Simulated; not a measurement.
# V_O (0) in a 72-atom cell of SiO2 (P3_121), part 2 of 2

How does the lattice of SiO2 (P3_121) respond to V_O at charge 0, and which states lie at the filling edge? The model is a cell of 72 host atoms with 1 O taken out.

Plane-wave PAW DFT, r2SCAN; relaxation and single points of a defect supercell.

So far. Step 2 (Geometry, r2SCAN): Among the atoms that came to bonding distance: Si10–Si29 2.42 Å (from 3.02).

## (3) Single point on the relaxed structure

Level of this step: plane-wave PAW DFT, r2SCAN; single point of a neutral defect supercell on the structure relaxed with r2SCAN; PAW set soft_1.

The relaxed structure is kept and the sampling changed to a 2×2×2 shifted mesh. This run also reports how far each state near the gap is spread.

The sampling is now a 2×2×2 shifted mesh.

Contents of q0.point/input.yaml:

```yaml
crystal:
  checkpoint: "../q0.relax.run"
  host: checkpoint
basis:
  ecutwfc: 500
  xc_grid: 2
hamiltonian:
  xc: r2scan
  pseudopotentials: { kind: paw, paw: { folder: soft_1 } }
kpoints:
  mp_grid: { grid: [2, 2, 2], shift: [0.5, 0.5, 0.5] }
scf:
  occupations: { method: fermi_dirac, width: 0.01 }
  max_iter: 100
output:
  forces: true
  eigenvalues: true
  charged_corrections:
    epsilon: [2.49, 2.49, 2.52]
    static_epsilon: [4.64, 4.64, 4.86]
    defect_position: [0.293394, 0.427913, 0.558959]
  eigenstates: { localisation: true }
  populations: true
  band_densities: [{ bands: [v1, v1] }, { bands: [c1, c1] }]
  write_density: true
  write_potential: true
  volumetric_format: npy
  elf: true
checkpoint:
  read: "../q0.relax.run"
  write: "../q0.point.run"
  compress: false
  write_wavefunctions: false
  write_every: 100000
```

The run is started by

```console
> dft run input.yaml --threads 4 --pin off --max-ram 15073MiB --backend cpu --events-out ev --progress --plain --runs-dir out
```

Numbers of over 12 decimals in the logs are rounded to 6 here.

The log of the run:

```text
[...]
crystal.checkpoint: the structure is that of <dir>, a `relax` run, at its step 7: its result, under r2scan at a charge of 0 e; 71 atoms read, 0 with a starting moment; crystal.structure_sha256 for this input is
[...]
Crystal: 71 atoms, lattice volume = 868.512 Å³
Basis set: ecut = 500 eV, 22125 PW (Γ), exchange–correlation on 144×144×160 points (8 copies of the dense FFT grid, shifted against one another)
Bands: 260, of which v1, the nominal top of the filled ones, is band 189 counted from 1 (188 counted from 0)
Symmetry: 1 space group operations
[...]
k-points: 4 of 8 (time reversal used)
[...]
Stability of the state it starts from, as read at its close in the unpolarized treatment: not read negative (Ritz values of 1 − χ₀K, real part plus size of imaginary part, from 0.97 to 1.2, by its mixing steps under no symmetry)
[...]
SCF iter   4: F=-42150.594252 eV  HF=-42150.594252 eV  |F-HF|=9.71e-9  |Δ(HF+E_count)|=   3.15e-9  Δρ=1.91e-6  dr2=3.07e-8  dr2_τ=1.52e-9  ethr=2.65e-11  ⟨swp⟩=14.0  Hψ=8221  notcnv=0
SCF 1 converged in 4 iterations: F = -42150.594252 eV  dr2 = 3.07e-8
[...]
SCF converged after 4 iterations
Free energy (F): -42150.594252 eV
[...]
Internal energy: -42150.594252 eV  (E = F + TS)
E sigma→0 (E₀):  -42150.594252 eV
Fermi energy:    6.251882 eV
[...]
--- Forces (eV/Å), atoms counted from 1 ---
  atom   1  Si    -0.00228072    -0.00185183    -0.00114645
  atom   2  Si     0.00051490    -0.00073150    -0.00097342
  [... 1 atom left out ...]
  atom   4  O      0.00015195    -0.00508596     0.00138679
  [... 4 atoms left out ...]
  atom   9  O      0.00091049    -0.00366320    -0.00297128
  atom  10  Si    -0.00055716     0.00416023     0.00017343
  [... 3 atoms left out ...]
  atom  14  O     -0.00172449     0.00328046     0.00646972
  atom  15  O     -0.00239535    -0.00349988    -0.00606262
  [... 9 atoms left out ...]
  atom  25  O      0.00326292     0.00276194    -0.00396551
  [... 1 atom left out ...]
  atom  27  Si     0.00072891    -0.00634481     0.00343775
  [... 1 atom left out ...]
  atom  29  Si     0.00315349    -0.00042670    -0.00165023
  [... 3 atoms left out ...]
  atom  33  O     -0.00628909     0.00562012    -0.00270052
  atom  34  O      0.00274088     0.00479168    -0.00097472
  [... 37 atoms left out ...]
  max |Σ_I F_I| component: 9.93e-4 eV/Å
--- Band table (eV) ---
[...]
[... further k-points left out ...]
--- Löwdin populations: 71 sites ---
  site symbol       q [e]
     0     Si      2.2035
     1     Si      2.2054
  [... 1 atom left out ...]
     3      O      6.7827
  [... 4 atoms left out ...]
     8      O      6.7824
     9     Si      2.6233
  [... 3 atoms left out ...]
    13      O      6.7845
    14      O      6.7862
  [... 9 atoms left out ...]
    24      O      6.7918
  [... 1 atom left out ...]
    26     Si      2.2042
  [... 1 atom left out ...]
    28     Si      2.5995
  [... 3 atoms left out ...]
    32      O      6.7842
    33      O      6.7806
  [... 37 atoms left out ...]
  spilling = 0.013761 (of n_electrons = 378.000000)
--- Band densities, each state counted as filled ---
  window                                       electrons  max residual (eV)  cut levels
  bands: [v1, v1]                               2.000000             2.7e-9           0
  bands: [c1, c1]                               2.000000             2.3e-4           0
```

The job ended after 84 s (4 threads of Arm Neoverse V2, shared host; peak memory 5.2 GiB; 5.5 min of CPU time).

Reading the cycles: dr2 is the Hartree energy of the density residual (eV), the measure of convergence; HF is the Harris–Foulkes estimate of the energy, which meets the free energy F at convergence.

Under r2SCAN at a 2×2×2 shifted mesh the largest force component on this structure is 0.01 eV/Å.

States next to the filling edge at the first k-point, on the run's own zero (eigenstates.tsv). The participation number counts the atoms that a state is spread over, of 71; bands count from 0.

```
spin  band  energy (eV)  occupation  participation  largest share on  share
both   183        2.228        2.00           39.2               O32   0.05
both   184        2.264        2.00           34.6               O24   0.05
both   185        2.296        2.00           39.7               O66   0.05
both   186        2.307        2.00           37.1               O26   0.06
both   187        2.354        2.00           34.4                O9   0.07
both   188        2.971        2.00            8.2              Si10   0.21
both   189        9.719        0.00           17.3              Si29   0.16
both   190        9.910        0.00            9.4              Si29   0.21
both   191       10.199        0.00           29.0              Si10   0.12
both   192       10.588        0.00           41.1              Si29   0.08
both   193       10.954        0.00           50.8                O5   0.04
```

Under r2SCAN at the first k-point of a 2×2×2 shifted mesh, the highest filled state is spread over 8 of 71 atoms, and the lowest empty one, 6.75 eV above it, is spread over 17 of 71 atoms.

Valence electrons by atom (Löwdin), nearest atoms first, with the excess over far atoms of the same element, which can also hold differences between inequivalent host sites (the log counts sites from 0):

| atom | distance from the centre (Å) | electrons | excess |
| --- | --- | --- | --- |
| Si29 | 1.26 | 2.600 | 0.397 |
| Si10 | 1.37 | 2.623 | 0.421 |
| O33 | 2.21 | 6.784 | -0.005 |
| O9 | 2.40 | 6.782 | -0.007 |
| O34 | 2.43 | 6.781 | -0.009 |
| O4 | 2.46 | 6.783 | -0.007 |
| O14 | 2.54 | 6.784 | -0.005 |
| O15 | 2.61 | 6.786 | -0.003 |

Smooth density of the highest filled band in the bc plane at fractional x = 0.293, through the centre, with atoms of Si and O within 0.45 Å of it.

Ten steps, logarithmic in the rise over the least value, from '_' (0.00 Å⁻³) to '@' (0.31 Å⁻³), each cell a mean:
```
______________________________________________________
______________________________________________________
______________________________________________________
__________________________..::::..____________________
__________________________..----::..__________________
__________________________........____________________
__________..______..::::__....________________________
________::--::__::==++**==....______....______________
________==++--..++##%%@@%%**::......::::..____::::..__
......__::==--::**@@@@@@@@##==::==--::--::..::==++--::
..________....::**@@@@@@%%##==..++==......__..--++**++
..__________..::==##%%%%##++::__::--..__________::==--
______________....--++++==--..____..______________..__
____________________..::::..__________________________
______________________________________________________
__....________________________________________________
__::::..______________________________________________
____..________________________________________________
______________________________________________________
______________________________________________________
______________________________________________________
______________________________________________________
________________________..________________________..__
______________________________________________________
```
Columns run along b (9.7 Å), rows up along c (10.7 Å). Atoms in or near the plane, at fractional coordinates: Si at (0.27, 0.00), O at (0.43, 0.06), Si at (0.28, 0.52), Si at (0.77, 0.00), O at (0.93, 0.06), Si at (0.76, 0.49), Si at (0.47, 0.65), O at (0.91, 0.57).

Smooth density of the lowest empty band in the bc plane at fractional x = 0.293, through the centre, with atoms of Si and O within 0.45 Å of it.

Values in units of 1e-2 Å⁻³, 13 rows by 16 columns, each cell a mean:
```
0.1 0.2 0.2 0.1 0.1 0.2 0.1 0.1 0.1 0.2 0.2 0.1 0.1 0.3 0.2 0.1
0.1 0.1 0.1 0.1 0.1 0.2 0.2 0.2 0.2 0.3 0.2 0.1 0.1 0.2 0.2 0.1
0.2 0.1 0.1 0.2 0.2 0.2 0.1 0.1 0.2 0.1 0.2 0.2 0.2 0.2 0.1 0.0
0.1 0.1 0.1 0.1 0.3 0.6 0.9 0.4 0.1 0.1 0.1 0.2 0.2 0.2 0.2 0.1
0.3 0.5 0.2 0.1 0.5 1.4 1.9 2.0 1.8 0.4 0.2 0.1 0.1 0.1 0.1 0.1
0.2 0.3 0.1 0.1 0.6 1.1 0.8 1.8 2.3 0.5 0.9 0.4 0.2 0.1 1.1 0.3
0.1 0.1 0.1 0.1 0.3 1.2 1.9 1.6 1.2 0.5 0.2 0.1 0.1 0.1 0.1 0.1
0.1 0.1 0.1 0.1 0.1 0.5 0.9 0.8 0.6 0.5 0.3 0.2 0.2 0.3 0.2 0.1
0.1 0.1 0.1 0.1 0.1 0.2 0.2 0.1 0.1 0.1 0.2 0.2 0.2 0.2 0.2 0.1
0.2 0.2 0.1 0.1 0.2 0.2 0.2 0.1 0.2 0.1 0.1 0.2 0.2 0.2 0.2 0.1
0.2 0.2 0.1 0.1 0.1 0.2 0.2 0.2 0.3 0.3 0.1 0.1 0.1 0.2 0.2 0.3
0.1 0.2 0.0 0.0 0.1 0.1 0.4 0.4 0.2 0.2 0.1 0.1 0.1 0.1 0.6 0.5
0.0 0.1 0.1 0.1 0.1 0.1 0.5 0.7 0.1 0.1 0.1 0.1 0.2 0.1 0.6 0.6
```
Columns run along b (9.7 Å), rows up along c (10.7 Å). Atoms in or near the plane, at fractional coordinates: Si at (0.27, 0.00), O at (0.43, 0.06), Si at (0.28, 0.52), Si at (0.77, 0.00), O at (0.93, 0.06), Si at (0.76, 0.49), Si at (0.47, 0.65), O at (0.91, 0.57).

Valence density in the bc plane at fractional x = 0.293, through the centre, with atoms of Si and O within 0.45 Å of it. It is the smooth field of the valence electrons, not physical close to the nuclei.

Ten steps, logarithmic in the rise over the least value, from '_' (0.0 e/Å³) to '@' (7.0 e/Å³), each cell a mean:
```
..____..::------::--======::..____..------::::--------
________..--------::......________..::------::::......
..........::::::::..______________....::::::::..____..
====--::..........______..::::::..__..........____..--
**##++--..____________..--++++==::..____________..::++
####++--..__________..::==****++--..____________..--++
++++==--::..________..::==++**==--..____________..::==
------------::......::----====----::::..______..::----
------==++++==--::::--==------==++++==--::..::==****++
==----==++++++----========----==**##**==----==##@@@@##
==::::--======----======----::--++****++----++%%@@@@##
::..__..::----::::------::....::--====--::::==**####++
..______..::--------::....______..::::--::::--------::
________..::------::..____________..::------::::....__
..::::......::::::....____............::::::::..____..
==++==--..........______::--==--::............____..::
**####==::____________..--++****==::..____________::==
**##**==::____________..--**##**==::..____________::==
++**++--::..__________..--++++++==::....________..::--
------------::..____..::----------------::..__..::----
==----==++++==::..::--++++==----==++++++--::::--++++++
++----==++++==----==**%%%%**==----++++++==----**%%@@%%
++--::::--====----++%%@@@@##==::::--====----==##@@@@%%
==::....::----::--++**%%%%**--....::----::::==++####**
```
Columns run along b (9.7 Å), rows up along c (10.7 Å). Atoms in or near the plane, at fractional coordinates: Si at (0.27, 0.00), O at (0.43, 0.06), Si at (0.28, 0.52), Si at (0.77, 0.00), O at (0.93, 0.06), Si at (0.76, 0.49), Si at (0.47, 0.65), O at (0.91, 0.57).

From the caveats of place-levels on the r2SCAN run of this state at a 2×2×2 shifted mesh, each cut to its opening words:

- charge 0: its displacements don't fall off away from the defect: farther atoms stand 0.043 Å off the host's places

## (4) Results

```
charge                                                                 : 0
total moment                                                           : none, the run has no spin polarisation
energy gained in the first finished relaxation of this state as set up : 5.71 eV, from the randomly displaced start
largest displacement from the ideal sites                              : 0.42 Å
atoms nearest to the centre                                            : Si 1.26, Si 1.37, O 2.21, O 2.40, O 2.43, O 2.46 Å
highest filled state at the first k-point                              : spread over 8 of 71 atoms
lowest empty state at the first k-point                                : 6.75 eV above it, spread over 17 of 71 atoms
```

At charge 0 the cell relaxes by 5.71 eV from its start (a figure that depends in part on that start) in its first finished relaxation; after the last one (r2SCAN) atoms stand up to 0.42 Å from the ideal sites; at the first k-point the highest filled state is spread over 8 of 71 atoms and the lowest empty one lies 6.75 eV above it. place-levels (r2SCAN) holds charge 0 at 0 μB, and puts (+1/0) at 0.77 eV (no change of the lowest state) and (0/−1) at 6.87 eV above the valence top, with a gap of 6.76 eV. The energy fell by 5.711 eV from the randomly displaced start; against the sites as typed, O33 ends farthest off, by 0.42 Å, once the mean shift is taken out. Limits: r2SCAN makes the gap too small and tends to spread out bound carriers.

[Logs are printed without paths, hosts, clocks, repeated set-up lines and the standing remarks that a program may print on its own settings, such as how far it seeks lower states.]

[Hosts, paths, dates, database ids (printed as entryN), source tags and the programs' standing remarks are cut or masked in the printed files.]

[A defect's name tells the site on which it was built; relaxed atoms can leave that site.]

[For some hosts the program warned that the k-mesh of the response run may be too coarse for force constants and the static dielectric constant; such warnings are not shown here.]
